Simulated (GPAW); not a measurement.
Two runs on SrTe (Fm-3m).

```
Sr Te
1.0
     0.00000    3.35584    3.35584
     3.35584    0.00000    3.35584
     3.35584    3.35584    0.00000
Sr Te
1 1
Direct
  0.00000 0.00000 0.00000
  0.50000 0.50000 0.50000
```

The cell and positions are those that the Materials Project relaxed with its own functionals (PBE, PBE+U or r2SCAN), kept fixed. Spin-orbit coupling is left out unless a run names it.

The first (GPAW, G0W0 on PBE, PAW, 4×4×4 mesh, 161 bands, screening to 96 eV, Godby-Needs plasmon pole) moved the gap on the mesh from 1.79 eV to 2.88 eV.

**Question.** What gap does the second give (GPAW, G0W0 on PBE, extrapolated in the cutoff, PAW, 4×4×4 mesh, screening to 160 eV, Godby-Needs plasmon pole)?

3.02 eV, that is +0.14 eV from the first. 

These stock PAW sets were not made for GW; the filled d or f shell of Te lies in the frozen core, which bears on start and correction.

In the G0W0, extrapolated in the cutoff run levels were corrected at 2 k points alone, so a gap called «on the mesh» is the least over those, and an edge elsewhere would be missed.

Measured cost of this study's runs, whether or not they are used above (GPAW, PBE, SrTe, 2 atoms, cutoff 450 eV), all on 4 MPI ranks of Arm Neoverse V1, shared host:

| run | k-mesh | bands | screening cutoff | frequencies | wall time |
| --- | --- | --- | --- | --- | --- |
| SCF | 6×6×6 | – | – | – | 5.4 s |
| states at fixed density | 4×4×4 | 357 | – | – | 14 s |
| G0W0 | 4×4×4 | 161 | 96 eV | plasmon pole | 42 s |
| G0W0 | 4×4×4 | – | 160 eV | plasmon pole | 6.2 min |

Each time is that of one step. Some steps read the files of earlier runs, which need not all be listed here.

[Paths, hosts, dates, memory and timing lines, banners, echoed tables and standing remarks are left out of the program output.]

[Logs are printed without paths, hosts, clocks, repeated set-up lines and the standing remarks that a program may print on its own settings, such as how far it seeks lower states.]

[Runs of the session that timed out or met a known fault of the program may be left out.]

[Hosts, paths, dates, database ids (printed as entryN), source tags and the programs' standing remarks are cut or masked in the printed files.]
